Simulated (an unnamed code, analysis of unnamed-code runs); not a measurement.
# Charge state 0 of F_i (6-fold void) in Ba2ZnF6 (I4/mmm), part 2 of 2

Aim: the structure, spin and electronic states of F_i (6-fold void) in Ba2ZnF6 (I4/mmm) with charge 0. The model is a cell of 54 host atoms with 1 F put in.

unnamed code; plane-wave PAW DFT, PBEsol; relaxation and single points of a defect supercell.

So far: The starting structure; Relaxing the atoms, PBEsol.

## (2) Relaxing the atoms, PBEsol (continued)

Level of this step: plane-wave PAW DFT, PBEsol; relaxation of all atoms of a defect supercell; PAW set soft_1 (unnamed code).

The steps of the relaxation:

| step | energy less that of the first step (eV) | largest force component (eV/Å) |
| --- | --- | --- |
| 1 | 0.0000 | 7.1576 |
| 2 | -2.2344 | 1.5591 |
| 3 | -2.9220 | 0.5307 |
| 4 | -3.1883 | 0.4181 |
| 5 | -3.4435 | 0.4179 |
| 6 | -3.7165 | 0.3449 |
| 7 | -3.8862 | 0.4399 |
| 8 | -3.8877 | 0.6912 |
| 9 | -4.0043 | 0.1586 |
| 10 | -4.0080 | 0.1529 |
| 11 | -4.0235 | 0.0814 |
| 12 | -4.0263 | 0.0178 |
| 13 | -4.0270 | 0.0045 |
| 14 | -4.0274 | 0.0094 |
| 15 | -4.0278 | 0.0147 |
| 16 | -4.0281 | 0.0119 |
| 17 | -4.0286 | 0.0099 |
| 18 | -4.0289 | 0.0117 |
| 19 | -4.0300 | 0.0058 |

The atoms that moved most (Å, from the sites as typed, ahead of the random displacement, the mean shift of all atoms taken out):

```
atom      dx      dy      dz  length
 F27  -0.306  -0.389   0.942   1.064
 F55  -0.035   0.357   0.841   0.914
 F50   0.010   0.698  -0.111   0.707
 F22   0.128  -0.511   0.053   0.530
 F45  -0.224   0.023  -0.188   0.294
 F15  -0.016   0.168  -0.186   0.251
 F26  -0.006   0.092  -0.200   0.220
 F23   0.052  -0.178   0.115   0.218
```

The largest force component ends at 0.0058 eV/Å, within the tolerance of 0.01 eV/Å. The energy fell by 4.03 eV, counted from the randomly displaced start.

Neighbours of F55 at the end:

```csv
atom,distance (Å)
Zn48,1.953
F27,2.328
F50,2.431
Ba46,2.490
Ba37,2.533
F23,2.672
F51,2.758
Zn21,2.825
F53,2.872
```

## (3) Single point on the relaxed structure

This run also reports how far each state near the gap is spread, and the spin density at the nuclei.

Input file q0_M1.point/input.yaml:

```yaml
crystal:
  checkpoint: "../q0_M1.relax_smeared.run"
  host: checkpoint
basis:
  ecutwfc: 420
  xc_grid: 2
hamiltonian:
  xc: pbesol
  pseudopotentials: { kind: paw, paw: { folder: soft_1 }, xc_functional: pbe }
kpoints:
  mp_grid: { grid: [1, 1, 1] }
magnetization:
  spin_polarized: true
  initial_magnetization: 1
  spin_locking: { lock_magnetization: hard }
scf:
  occupations: { method: fermi_dirac, width: 0.01 }
  max_iter: 60
output:
  forces: true
  eigenvalues: true
  charged_corrections:
    epsilon: [2.72, 2.72, 2.66]
    static_epsilon: [22.51, 22.51, 20.31]
    defect_position: [0.930564, 0.799821, 0.75]
  eigenstates: { localisation: true }
  populations: true
  efg: {}
  band_densities: [{ bands: [v1, v1] }, { bands: [c1, c1] }]
  write_density: true
  write_potential: true
  volumetric_format: npy
checkpoint:
  read: "../q0_M1.relax_smeared.run"
  write: "../q0_M1.point.run"
  compress: false
  write_wavefunctions: false
  write_every: 100000
```

The run is started by

```bash
$ dft run input.yaml --threads 4 --pin off --max-ram 11304MiB --backend cpu --events-out ev --progress --plain --runs-dir out
```

Numbers of over 12 decimals in the logs are rounded to 6 here.

Log:

```text
[...]
crystal.checkpoint: the structure is that of <dir>, a `relax` run, at its step 19: its result, under pbesol at a charge of 0 e; 55 atoms read, 0 with a starting moment; crystal.structure_sha256 for this input is
Ba: output.efg is read without spin–orbit coupling, which moves field gradients at and beside such atoms by some per cent and up to a factor of two; PAW files take it under magnetization.noncollinear and magnetization.spin_orbit
[...]
Crystal: 55 atoms, lattice volume = 802.430 Å³
Basis set: ecut = 420 eV, 15695 PW (Γ), exchange–correlation on 120×180×120 points (8 copies of the dense FFT grid, shifted against one another)
Bands: 281, of which v1, the nominal top of the filled ones, is band 226 counted from 1 (225 counted from 0)
Symmetry: 1 space group operations
[...]
k-points: 1
[...]
Stability of the state it starts from, as read at its close in the collinear treatment: not read negative (Ritz values of 1 − χ₀K, real part plus size of imaginary part, from 1.0 to 1.1, by its mixing steps under no symmetry); [...]
Starting moments: Σ|m| = 1 μB on 55 of 55 sites; this step starts from the density that it was given
[...]
SCF iter   1: F=—  HF=-119732.587600 eV  |F-HF|=—  |Δ(HF+E_count)|=         —  Δρ=2.06e-7 (↑1.05e-7 ↓2.06e-7)  dr2=6.61e-10  dr2_m=6.52e-11  M=1.000 μB ∫|m|=1.111 μB  β_m=0.30  ethr=1.00e-12  ⟨swp⟩=3.0  Hψ=1386  notcnv=0
[...]
SCF iter   3: F=-119732.587600 eV  HF=-119732.587600 eV  |F-HF|=2.18e-9  |Δ(HF+E_count)|=  3.20e-10  Δρ=4.60e-7 (↑8.52e-8 ↓4.60e-7)  dr2=2.67e-9  dr2_m=3.77e-10  M=1.000 μB ∫|m|=1.111 μB  ethr=1.00e-12  ⟨swp⟩=5.0  Hψ=2183  notcnv=0
SCF 1 converged in 3 iterations: F = -119732.587600 eV  dr2 = 2.67e-9
[...]
SCF converged after 3 iterations
[...]
Magnetization: 1.0000 μB (226.0000 up, 225.0000 down)
Absolute magnetization: 1.1054 μB (∫|ρ↑−ρ↓|, with the PAW one-centre terms)
[...]
Per-site moments (μB) at R_I (Å): [(5.519364959672468e-6, 1.049350), (0.000505438, 1.028777), (0.035326, 0.790508), [... 52 left out ...]
Free energy (F): -119732.587600 eV
[...]
Internal energy: -119732.575016 eV  (E = F + TS)
E sigma→0 (E₀):  -119732.581308 eV
Entropy (-TS):   -0.012585 eV (-0.229 meV/atom)
Fermi energy:    5.479650 (↑ 8.044030, ↓ 5.479646) eV
[...]
--- Forces (eV/Å), atoms counted from 1 ---
  atom   1  Ba     0.00197943    -0.00013982     0.00026043
  atom   2  Ba     0.00153622     0.00125452     0.00288103
  [... 18 atoms left out ...]
  atom  21  Zn    -0.00315346     0.00397106    -0.00013425
  [... 1 atom left out ...]
  atom  23  F     -0.00168829    -0.00253626    -0.00287918
  [... 3 atoms left out ...]
  atom  27  F      0.00177349    -0.00581687     0.00293164
  [... 9 atoms left out ...]
  atom  37  Ba    -0.00140975     0.00027769     0.00078104
  [... 8 atoms left out ...]
  atom  46  Ba     0.00186198     0.00165902     0.00027624
  [... 1 atom left out ...]
  atom  48  Zn    -0.00024330     0.00452958     0.00008093
  [... 1 atom left out ...]
  atom  50  F     -0.00021110     0.00191017    -0.00165484
  [... 1 atom left out ...]
  atom  52  F      0.00132546     0.00130660    -0.00169856
  atom  53  F     -0.00084331     0.00052920    -0.00196704
  [... 1 atom left out ...]
  atom  55  F      0.00253441    -0.00121921     0.00512527
  max |Σ_I F_I| component: 4.12e-6 eV/Å
--- PAW observables at the nuclei: V_zz in 10²¹ V/m², potentials from the cell's mean, atoms counted from 1 ---
  [... 40 lines on atoms farther from the defect left out ...]
  atom  21  Zn V_zz =    -3.384837   η = 0.6535   by run symmetry: allowed
            electrostatic potential = -3944.281204 V   contact ρ = 169667.745986 e/Å³   contact ρ_s (e/Å³): all electrons -0.466978, valence -0.294927
  [... 2 lines on atoms farther from the defect left out ...]
  atom  23  F  V_zz =    +8.008066   η = 0.2434   by run symmetry: allowed
[...]
atom  27  F  V_zz =    +8.664138   η = 0.5234   by run symmetry: allowed
[...]
atom  37  Ba V_zz =   -10.646096   η = 0.0861   by run symmetry: allowed
[...]
atom  46  Ba V_zz =   -12.134995   η = 0.2512   by run symmetry: allowed
[...]
atom  48  Zn V_zz =    -3.650624   η = 0.5457   by run symmetry: allowed
[...]
atom  50  F  V_zz =    +8.549611   η = 0.4287   by run symmetry: allowed
[...]
atom  52  F  V_zz =    -0.470467   η = 0.2994   by run symmetry: allowed
[...]
atom  53  F  V_zz =    +0.932479   η = 0.8915   by run symmetry: allowed
[...]
atom  55  F  V_zz =    +8.355401   η = 0.5575   by run symmetry: allowed
[...]
--- Band table (eV) ---
[...]
--- Löwdin populations: 55 sites ---
  site symbol       q [e]    m [muB]
     0     Ba      8.2209    -0.0001
     1     Ba      8.2136     0.0004
  [... 18 atoms left out ...]
    20     Zn     10.3991     0.0635
  [... 1 atom left out ...]
    22      F      7.7043     0.0462
  [... 3 atoms left out ...]
    26      F      7.7212     0.0429
  [... 9 atoms left out ...]
    36     Ba      8.2184    -0.0001
  [... 8 atoms left out ...]
    45     Ba      8.2136     0.0004
  [... 1 atom left out ...]
    47     Zn     10.4027     0.0600
  [... 1 atom left out ...]
    49      F      7.6978     0.0723
  [... 1 atom left out ...]
    51      F      7.7590     0.0208
    52      F      7.7728     0.0024
  [... 1 atom left out ...]
    54      F      7.7273     0.0355
  spilling = 0.007737 (of n_electrons = 451.000000)
--- Band densities, each state counted as filled ---
  window                                       electrons  max residual (eV)  cut levels
  bands: [v1, v1]                    1.000000 + 1.000000             1.4e-8           0
  bands: [c1, c1]                    1.000000 + 1.000000             1.5e-6           0
```

Elapsed: 19 s, on 4 threads of Arm Neoverse V1, shared host; peak memory 1.5 GiB; 73 s of CPU time.

States next to the filling edge at the first k-point, on the run's own zero (eigenstates.tsv). The participation number counts the atoms that a state is spread over, of 55; bands count from 0.

| spin | band | energy (eV) | occupation | participation | largest share on | share |
| --- | --- | --- | --- | --- | --- | --- |
| down | 219 | 5.077 | 1.00 | 15.9 | Zn39 | 0.10 |
| down | 220 | 5.251 | 1.00 | 18.5 | Zn21 | 0.10 |
| down | 221 | 5.306 | 1.00 | 18.3 | Zn39 | 0.09 |
| down | 222 | 5.321 | 1.00 | 3.9 | F55 | 0.36 |
| down | 223 | 5.450 | 0.95 | 13.9 | Zn30 | 0.14 |
| down | 224 | 5.466 | 0.80 | 19.9 | Zn12 | 0.11 |
| down | 225 | 5.491 | 0.25 | 19.2 | Zn21 | 0.10 |
| down | 226 | 10.713 | 0.00 | 35.8 | Zn30 | 0.06 |
| down | 227 | 11.951 | 0.00 | 28.0 | Zn39 | 0.07 |
| down | 228 | 12.245 | 0.00 | 27.3 | Zn21 | 0.09 |
| down | 229 | 12.611 | 0.00 | 34.6 | Zn3 | 0.06 |
| up | 220 | 5.150 | 1.00 | 20.5 | Zn21 | 0.10 |
| up | 221 | 5.242 | 1.00 | 17.9 | Zn39 | 0.09 |
| up | 222 | 5.274 | 1.00 | 6.1 | F55 | 0.27 |
| up | 223 | 5.285 | 1.00 | 10.5 | F55 | 0.16 |
| up | 224 | 5.359 | 1.00 | 12.0 | Zn12 | 0.15 |
| up | 225 | 5.391 | 1.00 | 12.1 | Zn30 | 0.15 |
| up | 226 | 10.697 | 0.00 | 35.7 | Zn30 | 0.06 |
| up | 227 | 11.939 | 0.00 | 27.8 | Zn39 | 0.07 |
| up | 228 | 12.225 | 0.00 | 26.9 | Zn21 | 0.09 |
| up | 229 | 12.588 | 0.00 | 34.6 | Zn3 | 0.06 |
| up | 230 | 12.718 | 0.00 | 34.3 | Ba28 | 0.06 |

Löwdin populations of the atoms near the centre, and their excess over far atoms of the same element, which can also hold differences between inequivalent host sites (the log counts sites from 0):

| atom | distance from the centre (Å) | electrons | excess |
| --- | --- | --- | --- |
| F55 | 0.91 | 7.727 | -0.014 |
| F53 | 2.00 | 7.773 | 0.032 |
| Ba46 | 2.08 | 8.214 | -0.005 |
| Ba37 | 2.22 | 8.218 | -0.001 |
| F23 | 2.24 | 7.704 | -0.036 |
| F50 | 2.62 | 7.698 | -0.043 |
| Zn48 | 2.73 | 10.403 | -0.036 |
| Zn21 | 3.03 | 10.399 | -0.040 |

The largest moments in the atoms' spheres: Zn21 0.08, Zn48 0.08, F54 0.07, F22 0.07, F50 0.06, Zn12 0.05 μB.

Contact couplings A = (2/3) μ0 ge μB gN μN ρs / (2S h), for each element's most abundant magnetic isotope:

```
atom  isotope  distance from the centre (Å)  contact spin density (e/Å³)  A (MHz)
 F49      19F                          4.28                       0.0385     24.0
 F23      19F                          2.24                       0.0360     22.4
 F50      19F                          2.62                       0.0314     19.6
Zn21     67Zn                          3.03                       -0.467    -19.4
 F22      19F                          4.81                       0.0303     18.9
Zn48     67Zn                          2.73                       -0.436    -18.1
 F27      19F                          3.06                       0.0184     11.5
 F14      19F                          4.52                       0.0176     11.0
 F55      19F                          0.91                       0.0175     10.9
 F13      19F                          6.15                       0.0170     10.6
```

Spin density in the ab plane at fractional z = 0.750, through the centre, with atoms of Ba and F within 0.45 Å of it.

Ten even steps from '0' (-0.05 × 1e-2 e/Å³) to '9' (7.89 × 1e-2 e/Å³), each cell a mean:
```
00000000000000000000000
00000000000000000000000
00000000000000000000000
00000000000000000000000
00005910000002930000000
00001200000001520000000
00000000000000000000000
00000000000000000000000
00000000000000000000000
00000000000000000000000
00000000000000000000000
00000000000000000000000
00024000000000002000000
00000000000000002000000
00000000000000000000000
00000000000000000000000
00000000000000000000000
00000000000000000000000
00000000000000000000000
00000000000000000000000
00000200000000031000000
00001200000000000000000
00000000000000000000000
00000000000000000000000
```
Columns run along a (8.2 Å), rows up along b (12.3 Å). Atoms in or near the plane, at fractional coordinates: Ba at (0.43, 0.28), F at (0.22, 0.12), F at (0.17, 0.47), F at (0.21, 0.80), Ba at (0.92, 0.29), F at (0.67, 0.14), F at (0.70, 0.45), Ba at (0.94, 0.95), F at (0.61, 0.79).

Valence density in the ab plane at fractional z = 0.750, through the centre, with atoms of Ba and F within 0.45 Å of it. It is the smooth field of the valence electrons, not physical close to the nuclei.

Values in units of 1e0 e/Å³, 13 rows by 16 columns, each cell a mean:
```
1.2 0.5 0.1 0.0 0.1 0.6 1.3 1.3 1.0 0.3 0.0 0.0 0.1 0.5 1.2 1.2
0.4 0.2 0.3 0.5 0.3 0.2 0.4 0.5 0.4 0.4 0.3 0.1 0.1 0.2 0.5 0.6
0.1 0.3 2.7 7.0 2.2 0.2 0.0 0.1 0.9 6.2 6.1 0.8 0.1 0.3 0.5 0.2
0.2 0.1 0.4 0.8 0.4 0.2 0.3 0.4 0.4 1.2 1.2 0.2 0.1 0.2 0.4 0.4
0.9 0.2 0.0 0.0 0.2 0.9 1.2 1.3 0.8 0.2 0.0 0.0 0.1 0.8 1.2 1.2
0.6 0.2 0.2 0.2 0.2 0.5 0.9 0.9 0.5 0.1 0.1 0.1 0.1 0.5 0.9 1.0
0.1 1.0 6.0 4.6 0.6 0.1 0.1 0.1 0.1 0.2 2.1 4.3 1.2 0.1 0.1 0.1
0.1 0.5 2.4 1.8 0.3 0.1 0.1 0.1 0.1 0.3 2.6 5.3 1.4 0.2 0.1 0.2
0.8 0.2 0.1 0.0 0.1 0.5 1.0 1.1 0.9 0.3 0.1 0.1 0.1 0.6 1.1 1.1
0.9 0.2 0.0 0.0 0.1 0.6 1.1 1.2 1.0 0.3 0.1 0.1 0.1 0.7 1.1 1.1
0.1 0.1 0.4 1.4 0.7 0.2 0.2 0.2 0.2 0.5 2.8 2.3 0.4 0.1 0.2 0.2
0.1 0.2 2.1 8.1 3.6 0.3 0.1 0.0 0.1 0.9 5.5 4.4 0.6 0.1 0.1 0.1
0.6 0.2 0.2 0.4 0.3 0.3 0.6 0.7 0.4 0.2 0.1 0.1 0.1 0.2 0.7 0.9
```
Columns run along a (8.2 Å), rows up along b (12.3 Å). Atoms in or near the plane, at fractional coordinates: Ba at (0.43, 0.28), F at (0.22, 0.12), F at (0.17, 0.47), F at (0.21, 0.80), Ba at (0.92, 0.29), F at (0.67, 0.14), F at (0.70, 0.45), Ba at (0.94, 0.95), F at (0.61, 0.79).

Electrostatic potential energy in the ab plane at fractional z = 0.750, through the centre, with atoms of Ba and F within 0.45 Å of it. With pseudopotentials it is smooth inside the atoms' cores, unlike the true potential.

Ten even steps from '_' (-41 eV) to '@' (12 eV), each cell a mean:
```
__++%%@@@@@@@@##==____..++%%@@@@@@@@%%**::____
::**%%@@@@@@@@##++::..::++%%@@@@@@@@%%##==..__
##%%@@@@@@@@@@@@%%******%%@@@@@@@@@@@@%%##****
@@@@@@%%****@@@@@@@@@@@@@@%%##%%@@@@@@@@@@@@@@
@@@@@@++....++@@@@@@@@@@##::..--%%@@@@@@@@@@@@
@@@@@@##====##@@@@@@@@@@##--..==@@@@@@@@@@@@@@
%%@@@@@@@@@@@@@@%%%%%%%%@@%%%%@@@@@@@@@@%%%%%%
**%%@@@@@@@@@@##++----++##@@@@@@@@@@%%##==--==
--##%%@@@@@@%%++..____..**%%@@@@@@@@%%++..____
==##@@@@@@@@%%**--____--**%%@@@@@@@@%%++::____
##%%@@@@@@@@@@%%##++++##%%@@@@@@@@@@@@%%**++++
@@@@%%++++##@@@@@@%%%%@@@@@@@@%%%%@@@@@@@@%%%%
@@@@++..__--@@@@@@@@@@@@@@@@##::..==@@@@@@@@@@
@@@@%%====##@@@@@@@@@@@@@@@@##::..==@@@@@@@@@@
%%@@@@@@@@@@@@@@%%%%##%%%%@@@@%%%%@@@@%%%%####
++##@@@@@@@@@@%%**--::--**%%@@@@@@@@%%**==::::
::**%%@@@@@@%%##--______--##@@@@@@@@##==______
--##%%@@@@@@@@##==..__..==##@@@@@@@@%%++::____
##%%@@@@@@@@@@%%##**++**##@@@@@@@@@@@@%%**++++
@@@@@@@@%%%%@@@@@@@@%%@@@@@@##++**@@@@@@@@%%@@
@@@@@@**::..==@@@@@@@@@@@@%%--__..**@@@@@@@@@@
@@@@@@**::..==@@@@@@@@@@@@@@**--++%%@@@@@@@@@@
%%%%@@@@%%%%@@@@%%%%%%%%@@@@@@@@@@@@@@@@%%####
==##%%@@@@@@@@%%**==--++##%%@@@@@@@@@@##++::::
```
Columns run along a (8.2 Å; values clipped at the 3rd and 97th percentile), rows up along b (12.3 Å). Atoms in or near the plane, at fractional coordinates: Ba at (0.43, 0.28), F at (0.22, 0.12), F at (0.17, 0.47), F at (0.21, 0.80), Ba at (0.92, 0.29), F at (0.67, 0.14), F at (0.70, 0.45), Ba at (0.94, 0.95), F at (0.61, 0.79).

## (4) Summary of results

```json
{
 "charge": "0",
 "total moment": "1.00 μB, locked in the input",
 "energy gained in the first finished relaxation of this state as set up": "4.03 eV, from the start as set up",
 "largest displacement from the places given at the start": "1.06 Å",
 "neighbours of F55": "Zn 1.95, F 2.33, F 2.43, Ba 2.49, Ba 2.53, F 2.67 Å",
 "states at the filling edge": "filled in part",
 "largest moment in an atom's sphere": "0.08 μB on Zn21; 1 other comes within a tenth of that"
}
```

What this shows: At charge 0 the cell relaxes by 4.03 eV from its start (a figure that depends in part on that start) in its first finished relaxation; after the last one (PBEsol) atoms stand up to 1.06 Å from the places given at the start. The energy fell by 4.030 eV from the randomly displaced start; against the sites as typed, F27 ends farthest off, by 1.06 Å, once the mean shift is taken out. F55 ends 0.91 Å from where it was put, so the defect's name tells the start alone. Under PBEsol at the zone centre alone, some levels at the filling edge are filled in part, under a smearing of 0.01 eV. Under PBEsol the spin or a carrier reads as spread out; as far as it is, those hyperfine couplings shrink as the cell grows and aren't those of a centre alone. Limits: sampling at the zone centre alone can move energies of charged and open-shell states by tenths of an eV or more in cells of this size; the images are only 8.2 Å apart; PBEsol makes the gap too small and tends to spread out bound carriers; spin–orbit coupling, which can matter with heavy atoms, is left out.

[Logs are printed without paths, hosts, clocks, repeated set-up lines and the standing remarks that a program may print on its own settings, such as how far it seeks lower states.]

[Hosts, paths, dates, database ids (printed as entryN), source tags and the programs' standing remarks are cut or masked in the printed files.]

[A defect's name tells the site on which it was built; relaxed atoms can leave that site.]

[For some hosts the program warned that the k-mesh of the response run may be too coarse for force constants and the static dielectric constant; such warnings are not shown here.]
